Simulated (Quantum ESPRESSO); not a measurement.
# Carriers in Na2S

Aim: where do the bands of Na2S have their extrema, how heavy are electrons and holes, and what Seebeck coefficient follows?

Method: DFT PBEsol, scalar-relativistic, plane waves, PseudoDojo norm-conserving pseudopotentials, in Quantum ESPRESSO 7.5.

The database entry behind the starting cell differs from later determinations by our own check (about 0.15 % long), so it need not match the best structure at ambient conditions.

## (1) The starting structure

The structure is cubic, space group Fm-3m (No. 225). The conventional cell has a = 6.547 Å, b = 6.547 Å, c = 6.547 Å, α = 90.00°, β = 90.00°, γ = 90.00°. Nearest to Na lie 4 S at 2.83 Å. Nearest to S lie 8 Na at 2.83 Å. Farther neighbours and most contacts between anions are not listed.

## (2) A first look on a coarse mesh

A cheap first run: it tells metal from semiconductor and sets the mesh and the occupations of what follows.

probe.in reads:

```
&control
   calculation = 'scf'
   prefix = 'x'
   outdir = './tmp'
   pseudo_dir = './pseudo'
   tprnfor = .true.
   tstress = .true.
   verbosity = 'high'
/
&system
   ibrav = 0
   nat = 3
   ntyp = 2
   ecutwfc = 88.0
   occupations = 'smearing'
   smearing = 'gaussian'
   degauss = 0.01
/
&electrons
   conv_thr = 1.0d-07
   mixing_beta = 0.7
   electron_maxstep = 100
/
ATOMIC_SPECIES
 Na     22.9898  Na.upf
 S      32.0600  S.upf
CELL_PARAMETERS angstrom
     0.000000000    3.273500000    3.273500000
     3.273500000    0.000000000    3.273500000
     3.273500000    3.273500000    0.000000000
ATOMIC_POSITIONS crystal
 Na     0.250000000   0.250000000   0.250000000
 Na     0.750000000   0.750000000   0.750000000
 S      0.000000000   0.000000000   0.000000000
K_POINTS automatic
 6 6 6 0 0 0
```

Started as:

```bash
$ OMP_NUM_THREADS=1 mpirun -n 4 pw.x -nk 4 -in probe.in > probe.out
```

Log:

```text
Program PWSCF v.7.5

     This program is part of the open-source Quantum ESPRESSO suite
     for quantum simulation of materials; please cite
         "P. Giannozzi et al., J. Phys.:Condens. Matter 21 395502 (2009);
         "P. Giannozzi et al., J. Phys.:Condens. Matter 29 465901 (2017);
         "P. Giannozzi et al., J. Chem. Phys. 152 154105 (2020);
     in publications or presentations arising from this work. More details at

     Message from routine setup:
     using ibrav=0 with symmetry is DISCOURAGED, use correct ibrav instead

     G-vector sticks info
     --------------------
     sticks:   dense  smooth     PW     G-vecs:    dense   smooth      PW
     Sum        1867    1867    517                52873    52873    7991

     Using Slab Decomposition

     bravais-lattice index     =            0
     lattice parameter (alat)  =       8.7484  a.u.
     unit-cell volume          =     473.4386 (a.u.)^3
     number of atoms/cell      =            3
     number of atomic types    =            2
     number of electrons       =        24.00
     number of Kohn-Sham states=           16
     kinetic-energy cutoff     =      88.0000  Ry
     charge density cutoff     =     352.0000  Ry
     scf convergence threshold =      1.0E-07
     mixing beta               =       0.7000
     number of iterations used =            8  plain     mixing
     Exchange-correlation= PBESOL
                           (   1   4  10   8   0   0   0)

     celldm(1)=   8.748351  celldm(2)=   0.000000  celldm(3)=   0.000000
     celldm(4)=   0.000000  celldm(5)=   0.000000  celldm(6)=   0.000000

     crystal axes: (cart. coord. in units of alat)
               a(1) = (   0.000000   0.707107   0.707107 )
               a(2) = (   0.707107   0.000000   0.707107 )
               a(3) = (   0.707107   0.707107   0.000000 )

     reciprocal axes: (cart. coord. in units 2 pi/alat)
               b(1) = ( -0.707107  0.707107  0.707107 )
               b(2) = (  0.707107 -0.707107  0.707107 )
               b(3) = (  0.707107  0.707107 -0.707107 )

     PseudoPot. # 1 for Na read from file:
     ./pseudo/Na.upf
     Pseudo is Norm-conserving, Zval =  9.0
     Using radial grid of 2016 points,  4 beta functions with:
                l(1) =   0
                l(2) =   0
                l(3) =   1
                l(4) =   1

     PseudoPot. # 2 for S  read from file:
     ./pseudo/S.upf
     Pseudo is Norm-conserving + core correction, Zval =  6.0
     Using radial grid of 1146 points,  6 beta functions with:
                l(1) =   0
                l(2) =   0
                l(3) =   1
                l(4) =   1
                l(5) =   2
                l(6) =   2

     atomic species   valence    mass     pseudopotential
     Na                9.00    22.98980     Na( 1.00)
     S                 6.00    32.06000     S ( 1.00)

     48 Sym. Ops., with inversion, found

                                    s                        frac. trans.

      isym =  1     identity

 cryst.   s( 1) = (     1          0          0      )
                  (     0          1          0      )
                  (     0          0          1      )

 cart.    s( 1) = (  1.0000000 -0.0000000  0.0000000 )
                  ( -0.0000000  1.0000000  0.0000000 )
                  ( -0.0000000  0.0000000  1.0000000 )

      isym =  2     180 deg rotation - cart. axis [0,0,1]

 cryst.   s( 2) = (     0          1         -1      )
                  (     1          0         -1      )
                  (     0          0         -1      )

 cart.    s( 2) = ( -1.0000000  0.0000000  0.0000000 )
                  (  0.0000000 -1.0000000  0.0000000 )
                  (  0.0000000 -0.0000000  1.0000000 )

      isym =  3     180 deg rotation - cart. axis [0,1,0]

 cryst.   s( 3) = (     0         -1          1      )
                  (     0         -1          0      )
                  (     1         -1          0      )

 cart.    s( 3) = ( -1.0000000 -0.0000000 -0.0000000 )
                  (  0.0000000  1.0000000 -0.0000000 )
                  (  0.0000000  0.0000000 -1.0000000 )

      isym =  4     180 deg rotation - cart. axis [1,0,0]

 cryst.   s( 4) = (    -1          0          0      )
                  (    -1          0          1      )
                  (    -1          1          0      )

 cart.    s( 4) = (  1.0000000  0.0000000 -0.0000000 )
                  ( -0.0000000 -1.0000000 -0.0000000 )
                  ( -0.0000000 -0.0000000 -1.0000000 )

      isym =  5     180 deg rotation - cart. axis [1,1,0]

 cryst.   s( 5) = (    -1          0          1      )
[...]
cart.    s( 5) = ( -0.0000000  1.0000000 -0.0000000 )
[...]
isym =  6     180 deg rotation - cart. axis [1,-1,0]

 cryst.   s( 6) = (     0         -1          0      )
[...]
cart.    s( 6) = (  0.0000000 -1.0000000 -0.0000000 )
[...]
isym =  7      90 deg rotation - cart. axis [0,0,-1]

 cryst.   s( 7) = (     0          1          0      )
[...]
cart.    s( 7) = (  0.0000000  1.0000000  0.0000000 )
[...]
isym =  8      90 deg rotation - cart. axis [0,0,1]

 cryst.   s( 8) = (     1          0         -1      )
[...]
cart.    s( 8) = ( -0.0000000 -1.0000000  0.0000000 )
[...]
isym =  9     180 deg rotation - cart. axis [1,0,1]

 cryst.   s( 9) = (    -1          1          0      )
[...]
cart.    s( 9) = (  0.0000000  0.0000000  1.0000000 )
[...]
isym = 10     180 deg rotation - cart. axis [-1,0,1]

 cryst.   s(10) = (     0          0         -1      )
[...]
cart.    s(10) = ( -0.0000000  0.0000000 -1.0000000 )
[...]
isym = 11      90 deg rotation - cart. axis [0,1,0]

 cryst.   s(11) = (     0          0          1      )
[...]
cart.    s(11) = ( -0.0000000 -0.0000000  1.0000000 )
[...]
isym = 12      90 deg rotation - cart. axis [0,-1,0]

 cryst.   s(12) = (     1         -1          0      )
[...]
cart.    s(12) = (  0.0000000 -0.0000000 -1.0000000 )
[...]
isym = 13     180 deg rotation - cart. axis [0,1,1]

 cryst.   s(13) = (     1          0          0      )
[...]
cart.    s(13) = ( -1.0000000  0.0000000 -0.0000000 )
[...]
isym = 14     180 deg rotation - cart. axis [0,1,-1]

[...]
occupation numbers
     1.0000   1.0000   1.0000   1.0000   1.0000   1.0000   1.0000   1.0000
     1.0000   1.0000   1.0000   1.0000   0.0000   0.0000   0.0000   0.0000

          k =-0.3536-0.3536 0.3536 (  6586 PWs)   bands (ev):

   -48.1173 -48.1173 -20.2318 -20.2265 -20.2246 -20.2246 -20.2230 -20.2230
    -7.9942   0.2120   1.7479   1.7479   6.5778   8.1844   8.9248   8.9248

     occupation numbers
     1.0000   1.0000   1.0000   1.0000   1.0000   1.0000   1.0000   1.0000
     1.0000   1.0000   1.0000   1.0000   0.0000   0.0000   0.0000   0.0000

          k = 0.2357 0.0000-0.0000 (  6579 PWs)   bands (ev):

[...]
occupation numbers
[...]
k = 0.3536 0.1179-0.1179 (  6602 PWs)   bands (ev):

[...]
occupation numbers
[...]
k =-0.2357-0.4714 0.4714 (  6607 PWs)   bands (ev):

[...]
occupation numbers
[...]
k =-0.1179-0.3536 0.3536 (  6604 PWs)   bands (ev):

[...]
occupation numbers
[...]
k = 0.0000-0.2357 0.2357 (  6591 PWs)   bands (ev):

[...]
occupation numbers
[...]
k = 0.4714 0.0000-0.0000 (  6610 PWs)   bands (ev):

[...]
occupation numbers
[...]
k =-0.1179-0.5893 0.5893 (  6601 PWs)   bands (ev):

[...]
occupation numbers
[...]
k =-0.0000-0.4714 0.4714 (  6605 PWs)   bands (ev):

[...]
occupation numbers
[...]
k =-0.7071 0.0000 0.0000 (  6638 PWs)   bands (ev):

[...]
occupation numbers
[...]
k =-0.2357-0.4714 0.7071 (  6600 PWs)   bands (ev):

[...]
occupation numbers
[...]
k =-0.1179-0.3536 0.5893 (  6614 PWs)   bands (ev):

   -48.1173 -48.1173 -20.2652 -20.2604 -20.2252 -20.2251 -20.1909 -20.1901
    -7.9362   0.6043   1.0417   1.4904   6.8105   8.0156   9.1463   9.7744

     occupation numbers
     1.0000   1.0000   1.0000   1.0000   1.0000   1.0000   1.0000   1.0000
     1.0000   1.0000   1.0000   1.0000   0.0000   0.0000   0.0000   0.0000

          k =-0.7071 0.2357 0.0000 (  6630 PWs)   bands (ev):

   -48.1183 -48.1163 -20.2731 -20.2643 -20.2431 -20.2068 -20.1870 -20.1837
    -7.9167   0.6132   1.1148   1.3154   6.2368   8.4326   9.5900   9.6360

     occupation numbers
     1.0000   1.0000   1.0000   1.0000   1.0000   1.0000   1.0000   1.0000
     1.0000   1.0000   1.0000   1.0000   0.0000   0.0000   0.0000   0.0000

     the Fermi energy is     3.1413 ev

!    total energy              =    -204.79794426 Ry
     estimated scf accuracy    <       0.00000007 Ry
     smearing contrib. (-TS)   =      -0.00000000 Ry
     internal energy E=F+TS    =    -204.79794426 Ry

     The total energy is F=E-TS. E is the sum of the following terms:
     one-electron contribution =    -148.31134415 Ry
     hartree contribution      =      78.58067659 Ry
     xc contribution           =     -33.42212369 Ry
     ewald contribution        =    -101.64515301 Ry

     convergence has been achieved in   7 iterations

     Forces acting on atoms (cartesian axes, Ry/au):

     atom    1 type  1   force =     0.00000000    0.00000000   -0.00000000
     atom    2 type  1   force =     0.00000000   -0.00000000   -0.00000000
     atom    3 type  2   force =    -0.00000000    0.00000000    0.00000000
     The non-local contrib.  to forces
     atom    1 type  1   force =    -0.00000000    0.00000000   -0.00000000
     atom    2 type  1   force =     0.00000000   -0.00000000    0.00000000
     atom    3 type  2   force =     0.00000000    0.00000000   -0.00000000
     The ionic contribution  to forces
     atom    1 type  1   force =    -0.00000000    0.00000000   -0.00000000
     atom    2 type  1   force =    -0.00000000   -0.00000000   -0.00000000
     atom    3 type  2   force =    -0.00000000   -0.00000000   -0.00000000
     The local contribution  to forces
     atom    1 type  1   force =     0.00000000    0.00000000    0.00000000
     atom    2 type  1   force =     0.00000000    0.00000000    0.00000000
     atom    3 type  2   force =     0.00000000    0.00000000   -0.00000000
     The core correction contribution to forces
     atom    1 type  1   force =     0.00000000    0.00000000    0.00000000
     atom    2 type  1   force =     0.00000000    0.00000000    0.00000000
     atom    3 type  2   force =     0.00000000    0.00000000    0.00000000
     The Hubbard contrib.    to forces
     atom    1 type  1   force =     0.00000000    0.00000000    0.00000000
     atom    2 type  1   force =     0.00000000    0.00000000    0.00000000
     atom    3 type  2   force =     0.00000000    0.00000000    0.00000000
     The SCF correction term to forces
     atom    1 type  1   force =    -0.00000000    0.00000000    0.00000000
     atom    2 type  1   force =     0.00000000   -0.00000000   -0.00000000
     atom    3 type  2   force =    -0.00000000   -0.00000000   -0.00000000

     Total force =     0.000000     Total SCF correction =     0.000000

     Computing stress (Cartesian axis) and pressure

          total   stress  (Ry/bohr**3)                   (kbar)     P=       -5.53
  -0.00003762   0.00000000   0.00000000           -5.53        0.00        0.00
   0.00000000  -0.00003762   0.00000000            0.00       -5.53        0.00
   0.00000000   0.00000000  -0.00003762            0.00        0.00       -5.53

     kinetic stress (kbar)  24647.91      0.00      0.00
                                0.00  24647.91      0.00
                                0.00      0.00  24647.91

     local   stress (kbar)  -7039.86     -0.00      0.00
                               -0.00  -7039.86      0.00
                                0.00      0.00  -7039.86

     nonloc. stress (kbar) -12016.71      0.00      0.00
                                0.00 -12016.71      0.00
                                0.00      0.00 -12016.71

     hartree stress (kbar)   8138.77     -0.00      0.00
                               -0.00   8138.77      0.00
                                0.00      0.00   8138.77

     exc-cor stress (kbar)  -2611.29     -0.00      0.00
                               -0.00  -2611.29      0.00
                                0.00      0.00  -2611.29

     corecor stress (kbar)   -596.75     -0.00     -0.00
                               -0.00   -596.75     -0.00
                               -0.00     -0.00   -596.75

     ewald   stress (kbar) -10527.60      0.00      0.00
                                0.00 -10527.60      0.00
                                0.00      0.00 -10527.60

     hubbard stress (kbar)      0.00      0.00      0.00
                                0.00      0.00      0.00
                                0.00      0.00      0.00

     DFT-D   stress (kbar)      0.00      0.00      0.00
[...]
XDM     stress (kbar)      0.00      0.00      0.00
[...]
dft-nl  stress (kbar)      0.00      0.00      0.00
                                0.00      0.00      0.00
                                0.00      0.00      0.00

     TS-vdW  stress (kbar)      0.00      0.00      0.00
                                0.00      0.00      0.00
                                0.00      0.00      0.00

     MDB     stress (kbar)      0.00      0.00      0.00
                                0.00      0.00      0.00
                                0.00      0.00      0.00

     3D-RISM stress (kbar)      0.00      0.00      0.00
                                0.00      0.00      0.00
                                0.00      0.00      0.00

     Writing all to output data dir ./tmp/x.save/ :
     XML data file, charge density, pseudopotentials, collected wavefunctions

   JOB DONE.
```

It took 6.6 s on 4 MPI ranks of Intel Xeon Platinum 8559C (Emerald Rapids), shared host; peak memory 0.11 GiB.

This step gave:

| Quantity | Value |
| --- | --- |
| free energy | -2786.4180 eV |
| energy per atom | -928.8060 eV |
| volume per atom | 23.39 Å³ |
| pressure | -0.553 GPa |
| gap on the ground-state mesh | 2.357 eV |

The cell starts near rest (-0.6 GPa), and the mesh shows a gap of 2.36 eV.

(Continued in part 2 of 4.)

[Launcher and loader lines and one remark on files are left out of these logs.]

[Logs are printed without paths, hosts, clocks, repeated set-up lines and the standing remarks that a program may print on its own settings, such as how far it seeks lower states.]

[Hosts, paths, dates, database ids (printed as entryN), source tags and the programs' standing remarks are cut or masked in the printed files.]
